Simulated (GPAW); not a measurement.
## CoSi2: plasmons and their dispersion

Aim: the loss function of CoSi2 against energy and momentum transfer, as electron energy-loss or inelastic X-ray scattering sees it. The cell comes from an older database entry, whose edges can differ from later determinations, mostly by under a per cent.

Calculated with GPAW 26.7.0; DFT, LDA, plane-wave PAW (GPAW data sets), scalar-relativistic, RPA, finite momentum transfer.

The database entry behind the starting cell differs from later determinations by our own check (0.1 to 0.3 % short, probably kX units), so it need not match the best structure at ambient conditions.

## (1) The starting structure

It takes space group Fm-3m (No. 225, cubic). The conventional cell has a = 5.356 Å, b = 5.356 Å, c = 5.356 Å, α = 90.00°, β = 90.00°, γ = 90.00°. Nearest to Co lie 8 Si at 2.32 Å. Si has 4 Co at 2.32 Å nearest. Farther neighbours are not listed.

Coordinates:

```xyz
3
Lattice="0.0000 2.6780 2.6780 2.6780 0.0000 2.6780 2.6780 2.6780 0.0000" Properties=species:S:1:pos:R:3 pbc="T T T"
Co    0.0000    0.0000    0.0000
Si    4.0170    4.0170    4.0170
Si    1.3390    1.3390    1.3390
```

## (2) Bands for the response

The response needs many more empty bands than the density does.

This step: DFT, LDA, plane-wave PAW (GPAW data sets), scalar-relativistic, bands at fixed density (GPAW 26.7.0).

nscf.py

```python
from ase.dft.bandgap import bandgap
from gpaw import GPAW, FermiDirac

calc = GPAW('gs.gpw').fixed_density(kpts={'size': (10, 10, 10), 'gamma': True}, nbands=45, convergence={'bands': 39},
                                    occupations=FermiDirac(0.05), txt='nscf.txt')
print('gap (eV)', bandgap(calc, output=None)[0])
print('direct gap (eV)', bandgap(calc, direct=True, output=None)[0])
print('top band over the Fermi level (eV)', min(calc.get_eigenvalues(kpt=k)[38] for k in range(len(calc.get_ibz_k_points()))) - calc.get_fermi_level())
calc.write('full.gpw', mode='all')
```

The run is started by

```bash
OMP_NUM_THREADS=1 python nscf.py
```

Numbers of over 12 decimals in the logs are rounded to 6 here.

The log of the run:

```text
Diagonalizing LCAO Hamiltonian
Converting LCAO to pw mode
convergence criteria:
- Maximum integral of absolute [eigenst]ate change: 4e-08 eV^2 / valence electron
maximum number of iterations: 150

SCF iterations
|iter     |      energy | eigst |  dens |
|iter:   1||             | +3.69 |       |
|iter:   2||             | +2.31 |       |
|iter:   3||             | +1.68 |       |
[...]
|iter:  21||             | -7.23 |       |
|iter:  22||             | -7.37 |       |
|iter:  23||             | -7.55c|       |
SCF steps: 23
  __  _  _
 | _ |_)|_||  |
 |__||  | ||/\| - 26.7.0

Versions:
  Python: 3.12.14
  ASE:    3.29.0
  Numpy:  2.5.5
  Scipy:  1.18.1
  Libxc:  7.0.0

Input parameters:
  mode=PW(ecut=500.0),
  convergence={'bands': 39},
  gpts=array([20, 20, 20]),
  kpts=MonkhorstPack(size=(10, 10, 10), gamma=True),
  maxiter=150,
  nbands=45,
  occupations=Occupations(name='fermi-dirac', width=0.05, fixmagmom=False),
  parallel={},
  xc=XC(name='LDA')

--- standard output ---
gap (eV) 0.0
direct gap (eV) 0.0
top band over the Fermi level (eV) 32.564516
```

The job ended after 69 s (1 thread of Arm Neoverse V1, shared host; peak memory 0.18 GiB).

This run has no spin polarisation, although Co can carry a moment.

## (3) Loss at finite momentum

At finite momentum transfer the loss function −Im 1/ε shows plasmons and single-particle transitions.

This step: DFT, LDA, plane-wave PAW (GPAW data sets), scalar-relativistic, RPA, finite momentum transfer (GPAW 26.7.0).

eels.py

```python
import numpy as np
from gpaw.response.df import DielectricFunction

df = DielectricFunction('full.gpw', frequencies={'type': 'nonlinear', 'domega0': 0.03, 'omega2': 8},
                        ecut=50,
                        eta=0.15,
                        nbands=39,
                        txt='df.txt')
for i, q_c in enumerate([[0.1000000000, 0.0000000000, 0.0000000000], [0.2000000000, 0.0000000000, 0.0000000000], [0.3000000000, 0.0000000000, 0.0000000000], [0.4000000000, 0.0000000000, 0.0000000000]]):
    df.get_eels_spectrum(xc='RPA', q_c=np.array(q_c), filename=f'eels_{i}.csv')
```

The run is started by

```bash
OMP_NUM_THREADS=1 python eels.py
```

The log of the run:

```text
Using integrator: PointIntegrator
NonLinearFrequencyDescriptor(from 0.000 to 50.231 eV, 466 points)
Nonperiodic BCs:  [False False False]
Using integrator: PointIntegrator
NonLinearFrequencyDescriptor(from 0.000 to 50.231 eV, 466 points)
Nonperiodic BCs:  [False False False]
Using integrator: PointIntegrator

Calculating chi0 body with:
    Ground state adapter containing:
    Number of spins: 1
    Number of kpoints: 1000
    Number of irreducible kpoints: 47
    Number of completely occupied states: 6
    Number of partially occupied states: 9

    Linear response parametrization:
    q_c: [0.1, 0.0, 0.0]
    Number of frequency points: 466
    Planewave cutoff: 50.0
    Number of bands: 39
    Number of planewaves: 27
    Broadening (eta): 0.15

Integrating chi0 body.

Symmetries of q_c:
    Direct symmetries (Uq -> q): 6
    Indirect symmetries (TUq -> q): 0
In total 6 allowed symmetries.

220 groups of equivalent kpoints. 78.0% reduction.

Integral kind: spectral function
```

It took 38 s on 1 thread; peak memory 0.24 GiB.

This step gave:

```
centre of weight of the strongest loss peak in the window : 20.86 eV
```

The momentum lies along (-0.58, 0.58, 0.58); shown as far as the bands summed reach, 33 eV; sum at mesh points, not converged in k. The loss function −Im 1/ε(q,E) by energy loss; read off at these points:

```
energy loss (eV)  q = 0.20 Å⁻¹  q = 0.41 Å⁻¹  q = 0.61 Å⁻¹  q = 0.81 Å⁻¹
             0.0             0             0             0             0
             2.0        0.0806        0.0609        0.0533        0.0411
             4.0        0.0592        0.0602        0.0539        0.0576
             6.0        0.0575        0.0671        0.0727        0.0730
             8.0        0.0926        0.0906        0.0944         0.104
            10.0         0.156         0.147         0.141         0.149
            12.0         0.219         0.214         0.213         0.221
            14.0         0.380         0.388         0.351         0.325
            16.0         0.782         0.710         0.614         0.506
            18.0          1.73          1.57          1.24          1.04
            20.0          3.12          3.08          2.67          1.89
            20.4          3.48          3.27          2.63          2.08
            21.3          3.08          3.02          2.80          2.47
            22.0          2.91          2.84          2.84          2.37
            24.0          1.75          1.74          2.00          1.98
            26.0         0.811         0.875          1.01          1.21
            28.0         0.389         0.447         0.524         0.632
            30.0         0.234         0.276         0.318         0.397
            32.0         0.232         0.245         0.259         0.322
```

The loss function −Im 1/ε(q,E) (q = 0.20 Å⁻¹) has its highest peak at 20.4 eV.

## (4) Summary of results

```json
{
  "centre of weight of the strongest loss peak in the window (loss at finite momentum, q = 0.20 per Å)": "20.9 eV"
}
```

**Reading.** At q = 0.20 Å⁻¹ the loss function has distinct maxima near 20.5 eV. Loss at finite momentum: the centre of weight of the main loss peak, taken over the points above half height, moves from 20.9 eV at q = 0.20 Å⁻¹ to 22.2 eV at 0.81 Å⁻¹. Heights and fine structure depend on the k-mesh and the broadening typed. The window ends at 33 eV, and stronger loss can lie above it. 

[Machine, clock and banner lines and Python warnings are left out of the logs.]

[Logs are printed without paths, hosts, clocks, repeated set-up lines and the standing remarks that a program may print on its own settings, such as how far it seeks lower states.]

[Hosts, paths, dates, database ids (printed as entryN), source tags and the programs' standing remarks are cut or masked in the printed files.]
